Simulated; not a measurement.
# As_O (−1) in a 80-atom cell of Al2O3 (R-3c), part 2 of 2

One charge state (−1) of a substitutional impurity in Al2O3 (R-3c), run in a cell of 80 host atoms with 1 O taken out and 1 As put in.

Plane-wave PAW DFT, PBEsol; relaxation and single points of a defect supercell at fixed charge in a uniform background.

So far: The structure; Geometry, PBEsol.

**3. Levels and charges at this geometry**

Level of this step: plane-wave PAW DFT, PBEsol; single point of a charged defect supercell on the structure relaxed with PBEsol; PAW set soft_1.

The relaxed structure is kept and the sampling changed to a 2×2×2 shifted mesh. This run also reports how far each state near the gap is spread.

The sampling is now a 2×2×2 shifted mesh.

File qm1.point/input.yaml:

```yaml
crystal:
  checkpoint: "../qm1.relax.run"
  host: checkpoint
total_charge: -1
basis:
  ecutwfc: 420
  xc_grid: 2
hamiltonian:
  xc: pbesol
  pseudopotentials: { kind: paw, paw: { folder: soft_1 }, xc_functional: pbe }
kpoints:
  mp_grid: { grid: [2, 2, 2], shift: [0.5, 0.5, 0.5] }
scf:
  occupations: { method: fermi_dirac, width: 0.01 }
  max_iter: 60
output:
  forces: true
  eigenvalues: true
  charged_corrections:
    epsilon: [3.29, 3.29, 3.26]
    static_epsilon: [9.66, 9.66, 11.75]
    defect_position: [0.625, 0.277916, 0.472084]
  eigenstates: { localisation: true }
  populations: true
  band_densities: [{ bands: [v1, v1] }, { bands: [c1, c1] }]
  write_density: true
  write_potential: true
  volumetric_format: npy
checkpoint:
  read: "../qm1.relax.run"
  write: "../qm1.point.run"
  compress: false
  write_wavefunctions: false
  write_every: 100000
```

The run is started by

```
dft run input.yaml --threads 4 --pin off --max-ram 7536MiB --backend cpu --events-out ev --progress --plain --runs-dir out
```

Numbers of over 12 decimals in the logs are rounded to 6 here.

What it wrote:

```text
[...]
crystal.checkpoint: the structure is that of <dir>, a `relax` run, at its step 6: its result, under pbesol at a charge of -1 e; 80 atoms read, 0 with a starting moment; crystal.structure_sha256 for this input is
[...]
Crystal: 80 atoms, lattice volume = 684.717 Å³
Basis set: ecut = 420 eV, 13355 PW (Γ), exchange–correlation on 144×144×144 points (8 copies of the dense FFT grid, shifted against one another)
Bands: 277, of which v1, the nominal top of the filled ones, is band 197 counted from 1 (196 counted from 0)
Symmetry: 1 space group operations
[...]
k-points: 4 of 8 (time reversal used)
[...]
iter 1 solved again at ethr=2.58e-7 eV; its pass at ethr=3.10e-3 eV (dr2=1.02e-3 eV) is discarded
[...]
SCF iter   6: F=-48062.749158 eV  HF=-48062.749158 eV  |F-HF|=4.86e-9  |Δ(HF+E_count)|=   1.37e-8  Δρ=1.33e-6  dr2=1.15e-8  ethr=2.54e-11  ⟨swp⟩=10.0  Hψ=7002  notcnv=0
SCF 1 converged in 6 iterations: F = -48062.749158 eV  dr2 = 1.15e-8
[...]
SCF converged after 6 iterations
Free energy (F): -48062.749158 eV
[...]
Internal energy: -48062.749158 eV  (E = F + TS)
E sigma→0 (E₀):  -48062.749158 eV
Fermi energy:    12.620878 eV
[...]
--- Forces (eV/Å), atoms counted from 1 ---
  atom   1  Al     0.00077246    -0.00013518     0.00446703
  atom   2  Al    -0.01349006     0.00159352    -0.01995583
  [... 13 atoms left out ...]
  atom  16  O      0.00980002     0.02312112     0.01208553
  [... 1 atom left out ...]
  atom  18  O     -0.00529852     0.00848132    -0.00028329
  [... 22 atoms left out ...]
  atom  41  Al     0.00520343     0.01189345     0.02069463
  [... 3 atoms left out ...]
  atom  45  O      0.00501101    -0.00113856    -0.00141312
  [... 3 atoms left out ...]
  atom  49  As     0.00740250    -0.01199969    -0.00019206
  [... 3 atoms left out ...]
  atom  53  Al    -0.00094337    -0.00340876    -0.01299412
  atom  54  Al     0.00321948    -0.00172549     0.01291655
  [... 3 atoms left out ...]
  atom  58  O     -0.00495713     0.00877226    -0.00040258
  [... 21 atoms left out ...]
  atom  80  O     -0.02530167     0.00277169    -0.01120019
  max |Σ_I F_I| component: 3.55e-6 eV/Å
[...]
F Makov-Payne    = n/a  (the rows are of the electrons' constant alone; dft place-levels tells what screens the charge)
[...]
--- Band table (eV) ---
[...]
[... further k-points left out ...]
--- Löwdin populations: 80 sites ---
  site symbol       q [e]
     0     Al      1.7507
     1     Al      1.9092
  [... 13 atoms left out ...]
    15      O      6.7897
  [... 1 atom left out ...]
    17      O      6.7906
  [... 22 atoms left out ...]
    40     Al      1.9092
  [... 3 atoms left out ...]
    44      O      6.7781
  [... 3 atoms left out ...]
    48     As     15.5954
  [... 3 atoms left out ...]
    52     Al      1.8798
    53     Al      1.8798
  [... 3 atoms left out ...]
    57      O      6.7906
  [... 21 atoms left out ...]
    79      O      6.7897
  spilling = 0.007867 (of n_electrons = 394.000000)
--- Band densities, each state counted as filled ---
  window                                       electrons  max residual (eV)  cut levels
  bands: [v1, v1]                               2.000000             2.3e-9           0
  bands: [c1, c1]                               2.000000             4.8e-5           0
```

Run time: 1.7 min. Hardware: 4 threads of Arm Neoverse N1, shared host; peak memory 3.6 GiB.

Under PBEsol at a 2×2×2 shifted mesh the largest force component on this structure is 0.03 eV/Å.

States next to the filling edge at the first k-point, on the run's own zero (eigenstates.tsv). The participation number counts the atoms that a state is spread over, of 80; bands count from 0.

```
spin  band  energy (eV)  occupation  participation  largest share on  share
both   191        7.622        2.00           41.2               O18   0.05
both   192        7.666        2.00           21.7               O58   0.12
both   193        7.730        2.00           14.4               O16   0.16
both   194        9.923        2.00            5.8              As49   0.37
both   195       10.431        2.00            5.4              As49   0.40
both   196       11.024        2.00            4.1              As49   0.48
both   197       14.211        0.00           78.1               O38   0.02
both   198       15.638        0.00           76.6               O38   0.02
both   199       16.376        0.00           39.7              As49   0.06
both   200       16.458        0.00           44.3              As49   0.05
both   201       16.522        0.00           55.9               Al2   0.04
```

Under PBEsol at the first k-point of a 2×2×2 shifted mesh, the highest filled state is spread over 4 of 80 atoms, and the lowest empty one, 3.19 eV above it, is spread over 78 of 80 atoms.

Löwdin populations of the atoms near the centre, and their excess over far atoms of the same element, which can also hold differences between inequivalent host sites (the log counts sites from 0):

```
atom  distance from the centre (Å)  electrons  excess
As49                          0.16     15.595       -
Al53                          2.09      1.880   0.129
Al54                          2.10      1.880   0.129
 Al2                          2.20      1.909   0.158
Al41                          2.20      1.909   0.158
 O16                          2.64      6.790   0.010
 O80                          2.64      6.790   0.010
 O18                          2.77      6.791   0.011
```

Smooth density of the highest filled band in the bc plane at fractional x = 0.625, through the centre, with atoms of Al and As and O within 0.45 Å of it.

Ten even steps from '0' (0.00 Å⁻³) to '9' (0.28 Å⁻³), each cell a mean:
```
00000000000000000000000000000
00000000000000000000000000000
00000000000000000000000000000
00000000000000000000000000000
00000000000000000000000000000
00000000000000000000000000000
00000000000000000000000000000
00000000000000000000000000000
00000123100000000000000000000
00000035531000000000000000000
00022015884100000000000000000
00025421598410000000000000000
00014883018620000000000000000
00001598202431000000000000000
00000147741111000000000000000
00000012442000000000000000000
00000000111000000000000000000
00000000000000000000000000000
00000000000000000000000000000
00000000000000000000000000000
00000000000000000000000000000
00000000000000000000000000000
00000000000000000000000000000
00000000000000000000000000000
```
Columns run along b (10.3 Å), rows up along c (10.3 Å). Atoms in or near the plane, at fractional coordinates: Al at (0.07, 0.08), Al at (0.18, 0.18), As at (0.30, 0.46), O at (0.28, 0.97), Al at (0.58, 0.07), Al at (0.68, 0.17), O at (0.78, 0.47), Al at (0.57, 0.57), Al at (0.67, 0.68), O at (0.78, 0.97).

Smooth density of the lowest empty band in the bc plane at fractional x = 0.625, through the centre, with atoms of Al and As and O within 0.45 Å of it.

Values in units of 1e-2 Å⁻³, 13 rows by 16 columns, each cell a mean:
```
0.1 0.1 0.3 0.2 2.3 1.1 0.1 0.1 0.1 0.2 0.3 0.2 1.8 0.8 0.1 0.2
0.1 0.1 0.2 0.3 0.1 0.1 0.1 0.2 0.1 0.1 0.1 0.3 0.1 0.1 0.1 0.2
0.2 0.2 0.3 0.4 0.2 0.2 0.2 0.3 0.2 0.2 0.3 0.3 0.2 0.2 0.2 0.2
0.1 0.2 0.2 0.3 0.1 0.1 0.1 0.2 0.2 0.2 0.3 0.3 0.1 0.1 0.1 0.2
0.2 0.1 0.1 0.1 0.1 0.0 0.1 0.4 0.3 0.3 0.3 0.2 0.2 0.1 0.1 0.3
0.3 0.1 0.1 0.2 0.2 0.1 0.2 0.5 0.4 0.4 0.2 0.2 0.2 0.2 0.3 0.4
0.2 0.1 0.1 0.3 0.1 0.2 0.1 0.2 0.4 0.3 0.3 0.6 2.5 0.5 0.2 0.3
0.1 0.1 0.1 0.1 0.1 0.2 0.2 0.0 0.1 0.1 0.2 0.1 0.7 0.7 0.1 0.2
0.2 0.2 0.2 0.2 0.1 0.1 0.1 0.0 0.1 0.2 0.2 0.2 0.1 0.1 0.2 0.3
0.2 0.3 0.5 0.5 0.3 0.0 0.0 0.1 0.1 0.4 0.5 0.4 0.1 0.1 0.2 0.2
0.2 0.2 0.4 0.3 0.3 0.1 0.1 0.3 0.3 0.4 0.4 0.3 0.2 0.1 0.1 0.2
0.3 0.3 0.3 0.2 0.3 0.2 0.2 0.5 0.5 0.4 0.3 0.2 0.3 0.2 0.1 0.3
0.3 0.2 0.2 0.5 1.0 0.2 0.2 0.3 0.3 0.3 0.2 0.4 0.8 0.2 0.3 0.3
```
Columns run along b (10.3 Å), rows up along c (10.3 Å). Atoms in or near the plane, at fractional coordinates: Al at (0.07, 0.08), Al at (0.18, 0.18), As at (0.30, 0.46), O at (0.28, 0.97), Al at (0.58, 0.07), Al at (0.68, 0.17), O at (0.78, 0.47), Al at (0.57, 0.57), Al at (0.67, 0.68), O at (0.78, 0.97).

Electrostatic potential energy in the bc plane at fractional x = 0.625, through the centre, with atoms of Al and As and O within 0.45 Å of it. With pseudopotentials it is smooth inside the atoms' cores, unlike the true potential.

Ten even steps from '0' (-19 eV) to '9' (14 eV), each cell a mean:
```
87545740006999975446710028999
98788884104999987778972007999
99889999867999997889998658999
99888999999999999889999999999
99866789999999998767899999999
99753457999999998544478999999
99854545778999998646646889999
88975554687888788755754778887
46788654689886446775444688875
44578876789985455577656789874
45557644579997467557635899985
54446558857999645446300289998
87567759996799975457610029999
87888966998589998778972017999
98899997566479999899999668999
99888999875689999889999999999
99866789999999998767899999999
99744457999999998644468999999
99754754799999998645646889999
78864664588988788755754677887
44676544478986445775444688875
46557766689986355467755789974
47745744699997457547745899986
64544600059999745546400289998
```
Columns run along b (10.3 Å; values clipped at the 3rd and 97th percentile), rows up along c (10.3 Å). Atoms in or near the plane, at fractional coordinates: Al at (0.07, 0.08), Al at (0.18, 0.18), As at (0.30, 0.46), O at (0.28, 0.97), Al at (0.58, 0.07), Al at (0.68, 0.17), O at (0.78, 0.47), Al at (0.57, 0.57), Al at (0.67, 0.68), O at (0.78, 0.97).

From the caveats of place-levels on the PBEsol run of this state at a 2×2×2 shifted mesh, each cut to its opening words:

- charge −1: its displacements don't fall off away from the defect: farther atoms stand 0.021 Å off the host's places

**4. Outcome**

```
charge                                                                 : −1
total moment                                                           : none, the run has no spin polarisation
energy gained in the first finished relaxation of this state as set up : 7.57 eV, from the randomly displaced start
largest displacement from the ideal sites                              : 0.35 Å
neighbours of As49                                                     : Al 2.12, Al 2.12, Al 2.21, Al 2.21, O 2.78, O 2.78, O 2.80, O 2.80, O 2.81, O 2.81 Å
correction by place-levels, image charge and alignment (PBEsol)        : -0.04 eV
move of As49 off its site                                              : 0.16 Å
highest filled state at the first k-point                              : spread over 4 of 80 atoms
lowest empty state at the first k-point                                : 3.19 eV above it, spread over 78 of 80 atoms
```

In words: At charge −1 the cell relaxes by 7.57 eV from its start (a figure that depends in part on that start) in its first finished relaxation; after the last one (PBEsol) atoms stand up to 0.35 Å from the ideal sites; at the first k-point the highest filled state is spread over 4 of 80 atoms and the lowest empty one lies 3.19 eV above it. place-levels (PBEsol) holds charge −1 at 0 μB, and puts (0/−1) at 3.52 eV above the valence top, with a gap of 6.04 eV. The energy fell by 7.566 eV from the randomly displaced start; against the sites as typed, Al41 ends farthest off, by 0.35 Å, once the mean shift is taken out. Against a neutral run at the same places, place-levels reads the difference in charge as narrow (0.91 Å where it is widest against the cell, wide from 1.36 Å); the carrier so read can be that of either run. Limits: PBEsol makes the gap too small and tends to spread out bound carriers.

[Logs are printed without paths, hosts, clocks, repeated set-up lines and the standing remarks that a program may print on its own settings, such as how far it seeks lower states.]

[Hosts, paths, dates, database ids (printed as entryN), source tags and the programs' standing remarks are cut or masked in the printed files.]

[A defect's name tells the site on which it was built; relaxed atoms can leave that site.]

[For some hosts the program warned that the k-mesh of the response run may be too coarse for force constants and the static dielectric constant; such warnings are not shown here.]
